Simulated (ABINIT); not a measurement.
**CdF2 (Fm-3m): changed settings of a GW run in ABINIT**

Aim: change inputs of a GW run on CdF2 (Fm-3m) and see what moves.

Program: ABINIT 10.8.3. Level of theory: PBE and many-body steps on it, plane waves. Results are calculated unless marked as measured.

### Step 1. The structure

It takes space group Fm-3m (No. 225, cubic). The conventional cell has a = 5.388 Å, b = 5.388 Å, c = 5.388 Å, α = 90.00°, β = 90.00°, γ = 90.00°. Nearest to Cd lie 8 F at 2.33 Å. Nearest to F lie 4 Cd at 2.33 Å. Farther neighbours and most contacts between anions are not listed.

As a file:

```cif
data_structure
_symmetry_space_group_name_H-M 'Fm-3m'
_symmetry_Int_Tables_number 225
_cell_length_a 5.3880
_cell_length_b 5.3880
_cell_length_c 5.3880
_cell_angle_alpha 90.000
_cell_angle_beta 90.000
_cell_angle_gamma 90.000
_cell_volume 156.42
loop_
_atom_site_label
_atom_site_type_symbol
_atom_site_symmetry_multiplicity
_atom_site_Wyckoff_symbol
_atom_site_fract_x
_atom_site_fract_y
_atom_site_fract_z
_atom_site_occupancy
Cd1 Cd 4 a 0.00000 0.00000 0.00000 1
F1 F 8 c 0.25000 0.75000 0.75000 1
```

The cell and positions come from the Crystallography Open Database and are kept as given unless a step says otherwise.

### Step 2. Screening, 4×4×4 mesh, 133 bands, screening to 190.5 eV

This step: ABINIT 10.8.3; RPA screening on PBE, plane waves, norm-conserving pseudopotentials.

The RPA dielectric matrix is built and inverted for each q.

File run.abi:

```
acell 3*1.0 Angstrom
rprim 
  0.000000000000 2.694000000000 2.694000000000
  2.694000000000 0.000000000000 2.694000000000
  2.694000000000 2.694000000000 -0.000000000000
ntypat 2
znucl 48 9
natom 3
typat 1 2 2
xred 
  0.000000000000 0.000000000000 0.000000000000
  0.250000000000 0.250000000000 0.250000000000
  0.750000000000 0.750000000000 0.750000000000
pp_dirpath "pseudos"
pseudos "Cd.upf, F.upf"
ecut 47
ngkpt 4 4 4
nshiftk 1
shiftk 0 0 0
kptopt 1
chksymbreak 0
istwfk *1
occopt 1
irdwfk 1
optdriver 3
nband 133
ecuteps 7
inclvkb 2
awtr 1
symchi 1
indata_prefix "in"
outdata_prefix "out"
tmpdata_prefix "tmp"
```

Started as:

```bash
OMP_NUM_THREADS=1 mpirun -n 8 abinit run.abi > log
```

Log:

```text
.Version 10.8.3 of ABINIT. v10.8.2 released Aug 2026.

 Symmetries : space group Fm -3 m (#225); Bravais cF (face-center cubic)
[... echo of the input left out ...]
== DATASET  1 ==================================================================
-   mpi_nproc: 8, omp_nthreads: 1 (-1 if OMP is not activated)

--- !DatasetInfo
iteration_state: {dtset: 1, }
dimensions: {natom: 3, nkpt: 8, mband: 133, nsppol: 1, nspinor: 1, nspden: 1, mpw: 4092, }
cutoff_energies: {ecut:  47.0, pawecutdg:  -1.0, }
electrons: {nelect:   3.40000000E+01, charge:   0.00000000E+00, occopt:   1.00000000E+00, tsmear:   1.00000000E-02, }

 SCREENING: Calculation of the susceptibility and dielectric matrices

 Based on a program developped by R.W. Godby, V. Olevano, G. Onida, and L. Reining.
 Incorporated in ABINIT by V. Olevano, G.-M. Rignanese, and M. Torrent.
.Using double precision arithmetic ; gwpc =  8

[... cell and pseudopotentials left out ...]
--------------------------------------------------------------------------------

 ==== K-mesh for the wavefunctions ====
 Number of points in the irreducible wedge :     8
[... list of points left out ...]
 Together with 48 symmetry operations and time-reversal symmetry
 yields    64 points in the full Brillouin Zone.

 ==== Q-mesh for the screening function ====
 Number of points in the irreducible wedge :     8
[... list of points left out ...]
 Together with 48 symmetry operations and time-reversal symmetry
 yields    64 points in the full Brillouin Zone.

 setmesh: FFT mesh size selected  =    32x   32x   32
          total number of points  =        32768

 vcoul_init : cutoff-mode = AUXILIARY_FUNCTION
 q-points for optical limit:   1
     1)      0.000010    0.000020    0.000030

- screening: taking advantage of time-reversal symmetry
- Maximum band index for partially occupied states nbvw = 17
- Remaining bands to be divided among processors   nbcw = 116
- Number of bands treated by each node ~14

 Number of electrons calculated from density =   34.0000; Expected =   34.0000
 average of density, n =  0.128843
 r_s =    1.2282
 omega_plasma =   34.6246 [eV]

 calculating chi0 at frequencies [eV] :
  1    0.000000E+00    0.000000E+00
  2    0.000000E+00    3.462465E+01

--------------------------------------------------------------------------------
  q-point number  1        q = ( 0.000000, 0.000000, 0.000000) [r.l.u.]
--------------------------------------------------------------------------------
[... chi0 elements left out ...]
 For q-point:  0.000010 0.000020 0.000030
  dielectric constant =   2.7482
  dielectric constant without local fields =   2.9178

  Average fulfillment of the sum rule on Im[epsilon] for q-point    1 :     67.12  [%]
[... wings left out ...]
  q-point number  2        q = ( 0.250000, 0.000000, 0.000000) [r.l.u.]
--------------------------------------------------------------------------------
[... chi0 elements left out ...]
  Average fulfillment of the sum rule on Im[epsilon] for q-point    2 :     79.24  [%]

 [... 6 further q-points ...]
```

It took 15 s on 8 MPI ranks of AMD EPYC 9R45, shared host; peak memory 2 GiB; 2 min of CPU time.

This step gave:

* ε∞ with local fields, on this mesh, along the program's q direction: 2.748
* the same without local fields: 2.918
* plasma frequency: 34.62 eV
* plane waves in the screening matrix: 259

Local fields lower ε∞ by 6 %. On a Γ-centred mesh this coarse the value itself is usually too large, while a short band sum pulls it down.

### Step 3. Base

The self-energy is evaluated for the states that the input lists, and the levels follow from it, in one-shot runs by the linearised quasiparticle equation.

This step: G0W0 on PBE, plane waves, norm-conserving pseudopotentials.

run.abi, as its differences from that of step 2:

```diff
@@ -24,8 +24,17 @@
 irdwfk 1
-optdriver 3
+optdriver 4
 nband 133
+gwcalctyp 0
+ecutsigx 47
+symsigma 1
+nkptgw 2
+kptgw 
+  -0.2500000000 0.5000000000 0.2500000000
+  0.0000000000 0.0000000000 0.0000000000
+bdgw 
+  16 19
+  15 21
 ecuteps 7
-inclvkb 2
-awtr 1
-symchi 1
+irdscr 1
+ppmodel 1
 indata_prefix "in"
```

Log:

```text
.Version 10.8.3 of ABINIT. v10.8.2 released Aug 2026.

 Symmetries : space group Fm -3 m (#225); Bravais cF (face-center cubic)
[... echo of the input left out ...]
== DATASET  1 ==================================================================
-   mpi_nproc: 8, omp_nthreads: 1 (-1 if OMP is not activated)

--- !DatasetInfo
iteration_state: {dtset: 1, }
dimensions: {natom: 3, nkpt: 8, mband: 133, nsppol: 1, nspinor: 1, nspden: 1, mpw: 4092, }
cutoff_energies: {ecut:  47.0, pawecutdg:  -1.0, }
electrons: {nelect:   3.40000000E+01, charge:   0.00000000E+00, occopt:   1.00000000E+00, tsmear:   1.00000000E-02, }

 SIGMA: Calculation of the GW corrections

 Based on a program developped by R.W. Godby, V. Olevano, G. Onida, and L. Reining.
 Incorporated in ABINIT by V. Olevano, G.-M. Rignanese, and M. Torrent.
.Using double precision arithmetic ; gwpc =  8

[... cell and pseudopotentials left out ...]
--------------------------------------------------------------------------------

 ==== K-mesh for the wavefunctions ====
 Number of points in the irreducible wedge :     8
[... list of points left out ...]
 Together with 48 symmetry operations and time-reversal symmetry
 yields    64 points in the full Brillouin Zone.

 ==== Q-mesh for screening function ====
 Number of points in the irreducible wedge :     8
[... list of points left out ...]
 Together with 48 symmetry operations and time-reversal symmetry
 yields    64 points in the full Brillouin Zone.

 vcoul_init : cutoff-mode = AUXILIARY_FUNCTION
 q-points for optical limit:   1
     1)      0.000010    0.000020    0.000030
 setmesh: FFT mesh size selected  =    45x   45x   45
          total number of points  =        91125

 Number of electrons calculated from density =   34.0000; Expected =   34.0000
 average of density, n =  0.128843
 r_s =    1.2282
 omega_plasma =   34.6246 [eV]

 === KS Band Gaps ===
  >>>> For spin  1
   Minimum direct gap =   3.6194 [eV], located at k-point      :   0.0000  0.0000  0.0000
   Fundamental gap    =   3.1240 [eV], Top of valence bands at :  -0.2500  0.5000  0.2500
                                       Bottom of conduction at :   0.0000  0.0000  0.0000
 SIGMA fundamental parameters:
 PLASMON POLE MODEL  1
 number of plane-waves for SigmaX                 4015
 number of plane-waves for SigmaC and W            259
 number of plane-waves for wavefunctions          4015
 number of bands                                   133
 number of independent spin polarizations            1
 number of spinorial components                      1
 number of k-points in IBZ                           8
 number of q-points in IBZ                           8
 number of symmetry operations                      48
 number of k-points in BZ                           64
 number of q-points in BZ                           64
 number of frequencies for dSigma/dE                 9
 frequency step for dSigma/dE [eV]                0.25
 number of omega for Sigma on real axis              0
 max omega for Sigma on real axis  [eV]           0.00
 zcut for avoiding poles [eV]                     0.10

 EPSILON^-1 parameters (SCR file):
 dimension of the eps^-1 matrix on file            259
 dimension of the eps^-1 matrix used               259
 number of plane-waves for wavefunctions          4015
 number of bands                                   133
 number of q-points in IBZ                           8
 number of frequencies                               2
 number of real frequencies                          1
 number of imag frequencies                          1

 matrix elements of self-energy operator (all in [eV])

 Perturbative Calculation

--- !SelfEnergy_ee
iteration_state: {dtset: 1, }
kpoint     : [  -0.250,    0.500,    0.250, ]
spin       : 1
KS_gap     :    8.101
QP_gap     :   11.348
Delta_QP_KS:    3.247
data: !SigmaeeData |
     Band     E0 <VxcDFT>   SigX SigC(E0)      Z dSigC/dE  Sig(E)    E-E0       E
       16   2.536 -23.138 -30.563   5.695   0.793  -0.261 -24.510  -1.371   1.164
       17   3.135 -24.392 -31.575   5.510   0.803  -0.246 -25.735  -1.343   1.792
       18  11.236 -16.752 -10.745  -3.779   0.855  -0.170 -14.848   1.904  13.140
       19  14.664 -10.958  -6.360  -3.507   0.871  -0.148 -10.008   0.950  15.614

--- !SelfEnergy_ee
iteration_state: {dtset: 1, }
kpoint     : [   0.000,    0.000,    0.000, ]
spin       : 1
KS_gap     :    3.619
QP_gap     :    6.101
Delta_QP_KS:    2.482
data: !SigmaeeData |
     Band     E0 <VxcDFT>   SigX SigC(E0)      Z dSigC/dE  Sig(E)    E-E0       E
       15   2.640 -24.993 -32.322   5.357   0.816  -0.226 -26.602  -1.609   1.031
       16   2.640 -24.993 -32.322   5.357   0.816  -0.226 -26.602  -1.609   1.031
       17   2.640 -24.993 -32.322   5.357   0.816  -0.226 -26.602  -1.609   1.031
       18   6.259 -12.403  -7.938  -3.466   0.874  -0.144 -11.530   0.873   7.132
       19  15.876 -10.202  -4.669  -4.286   0.876  -0.142  -9.110   1.092  16.968
       20  15.876 -10.202  -4.669  -4.286   0.876  -0.142  -9.110   1.092  16.968
       21  15.876 -10.202  -4.669  -4.286   0.876  -0.142  -9.110   1.092  16.968

== END DATASET(S) ==============================================================
================================================================================

 -outvars: echo values of variables after computation  --------
           etotal      0.0000000000E+00
            nband         133
             nkpt           8
          spgroup         225
 [... the other variables as echoed above ...]

 Calculation completed.
```

The job ended after 7.6 s (8 MPI ranks; peak memory 1.8 GiB; 59 s of CPU time).

This step gave:

* G0W0 gap on the points computed: 5.34 eV
* starting gap on the mesh: 3.124 eV
* k of the valence top: -0.25, 0.5, 0.25
* k of the conduction bottom: 0, 0, 0
* Z at the valence top: 0.803
* Z at the conduction bottom: 0.874
* least direct G0W0 gap on the computed points: 6.101 eV

The gap on the mesh goes from 3.12 eV to 5.34 eV, a correction of +2.22 eV.

### Step 4. Coulomb singularity

run.abi, as its differences from that of step 3:

```diff
@@ -39,2 +39,3 @@
 ppmodel 1
+gw_icutcoul 0
 indata_prefix "in"
```

Log:

```text
.Version 10.8.3 of ABINIT. v10.8.2 released Aug 2026.

 Symmetries : space group Fm -3 m (#225); Bravais cF (face-center cubic)
[... echo of the input left out ...]
== DATASET  1 ==================================================================
-   mpi_nproc: 8, omp_nthreads: 1 (-1 if OMP is not activated)

--- !DatasetInfo
iteration_state: {dtset: 1, }
dimensions: {natom: 3, nkpt: 8, mband: 133, nsppol: 1, nspinor: 1, nspden: 1, mpw: 4092, }
cutoff_energies: {ecut:  47.0, pawecutdg:  -1.0, }
electrons: {nelect:   3.40000000E+01, charge:   0.00000000E+00, occopt:   1.00000000E+00, tsmear:   1.00000000E-02, }

 SIGMA: Calculation of the GW corrections

 Based on a program developped by R.W. Godby, V. Olevano, G. Onida, and L. Reining.
 Incorporated in ABINIT by V. Olevano, G.-M. Rignanese, and M. Torrent.
.Using double precision arithmetic ; gwpc =  8

[... cell and pseudopotentials left out ...]
--------------------------------------------------------------------------------

 ==== K-mesh for the wavefunctions ====
 Number of points in the irreducible wedge :     8
[... list of points left out ...]
 Together with 48 symmetry operations and time-reversal symmetry
 yields    64 points in the full Brillouin Zone.

 ==== Q-mesh for screening function ====
 Number of points in the irreducible wedge :     8
[... list of points left out ...]
 Together with 48 symmetry operations and time-reversal symmetry
 yields    64 points in the full Brillouin Zone.

 === Spherical cutoff ===

  Cutoff radius .........    15.9161 [Bohr]
  Volume of the sphere ..   16888.82 [Bohr^3]
 q-points for optical limit:   1
     1)      0.000010    0.000020    0.000030
 setmesh: FFT mesh size selected  =    45x   45x   45
          total number of points  =        91125

[...]
number of omega for Sigma on real axis              0
 max omega for Sigma on real axis  [eV]           0.00
 zcut for avoiding poles [eV]                     0.10

 EPSILON^-1 parameters (SCR file):
 dimension of the eps^-1 matrix on file            259
 dimension of the eps^-1 matrix used               259
 number of plane-waves for wavefunctions          4015
 number of bands                                   133
 number of q-points in IBZ                           8
 number of frequencies                               2
 number of real frequencies                          1
 number of imag frequencies                          1

 matrix elements of self-energy operator (all in [eV])

 Perturbative Calculation

--- !SelfEnergy_ee
iteration_state: {dtset: 1, }
kpoint     : [  -0.250,    0.500,    0.250, ]
spin       : 1
KS_gap     :    8.101
QP_gap     :   11.673
Delta_QP_KS:    3.572
data: !SigmaeeData |
     Band     E0 <VxcDFT>   SigX SigC(E0)      Z dSigC/dE  Sig(E)    E-E0       E
       16   2.536 -23.138 -30.671   5.379   0.806  -0.241 -24.873  -1.735   0.801
       17   3.135 -24.392 -31.674   5.200   0.814  -0.228 -26.088  -1.695   1.440
       18  11.236 -16.752 -10.756  -3.809   0.858  -0.165 -14.875   1.877  13.113
[...]
--- !SelfEnergy_ee
iteration_state: {dtset: 1, }
kpoint     : [   0.000,    0.000,    0.000, ]
spin       : 1
KS_gap     :    3.619
QP_gap     :    6.327
Delta_QP_KS:    2.708
data: !SigmaeeData |
     Band     E0 <VxcDFT>   SigX SigC(E0)      Z dSigC/dE  Sig(E)    E-E0       E
[...]
20  15.876 -10.202  -4.684  -4.360   0.877  -0.141  -9.187   1.015  16.891
       21  15.876 -10.202  -4.684  -4.360   0.877  -0.141  -9.187   1.015  16.891

== END DATASET(S) ==============================================================
================================================================================

 -outvars: echo values of variables after computation  --------
           etotal      0.0000000000E+00
            nband         133
             nkpt           8
          spgroup         225
 [... the other variables as echoed above ...]

 Calculation completed.
```

Wall time 7.4 s (8 MPI ranks); peak memory 1.8 GiB; 57 s of CPU time.

This step gave:

* G0W0 gap on the points computed: 5.585 eV
* starting gap on the mesh: 3.124 eV
* k of the valence top: -0.25, 0.5, 0.25
* k of the conduction bottom: 0, 0, 0
* Z at the valence top: 0.814
* Z at the conduction bottom: 0.875
* least direct G0W0 gap on the computed points: 6.328 eV

Against G0W0 in ABINIT (4×4×4 mesh, 133 bands, screening to 190.5 eV, Godby-Needs plasmon pole), the gap moves by +0.245 eV.

### Step 5. The runs together

Times are wall times on 8 MPI ranks of AMD EPYC 9R45, shared host, good to a factor of about two. A run's time includes the screening step that it read.

```
                run   mesh  bands  screening cutoff (eV)  DFT gap (eV)  gap on the mesh (eV)  direct (eV)  ε∞ used  time
               base  4×4×4    133                  190.5         3.124                 5.340        6.101     2.75  22 s
Coulomb singularity  4×4×4    133                  190.5         3.124                 5.585        6.328     2.75  22 s
```

### Step 6. Results

| Quantity | Value |
| --- | --- |
| base | 5.340 eV |
| Coulomb singularity | 5.585 eV |
| known limits | not at the basis limit; d shell near the gap, gap tends to lie low; no spin-orbit coupling; coarse k mesh |

In words: Coulomb singularity: +0.245 eV against base (keys changed: gw_icutcoul). Bands and cutoff are finite, so the gap is not at the basis limit. The miss can reach some tenths of an eV and take either sign; the mesh is an error of its own. In the G0W0 runs levels were corrected at 2 k points alone, so a gap called «on the mesh» is the least over those, and an edge elsewhere would be missed. The 4×4×4 mesh is coarse for this cell, which bears on the long-range parts of exchange and screening. A d shell, filled or nearly so, lies near the gap. One-shot GW converges very slowly in bands there, not always from below, and on a semilocal start the gap tends to come out low; starts rich in exact exchange can overshoot instead. The many-body steps are scalar-relativistic: spin-orbit coupling is not in them.

[Paths, hosts, dates, memory and timing lines, banners, echoed tables and standing remarks are left out of the program output.]

[Logs are printed without paths, hosts, clocks, repeated set-up lines and the standing remarks that a program may print on its own settings, such as how far it seeks lower states.]

[Runs of the session that timed out or met a known fault of the program may be left out.]

[Hosts, paths, dates, database ids (printed as entryN), source tags and the programs' standing remarks are cut or masked in the printed files.]

[G0W0 gaps are taken among the corrected bands and points alone; a level outside them can change the order at an edge.]

[Where the unnamed code stands beside ABINIT at settings called matched, ABINIT's density can come from a denser mesh and the files from another edition; pairs whose starting gaps differed by over 0.03 eV were left out, so agreement reads better than it is.]
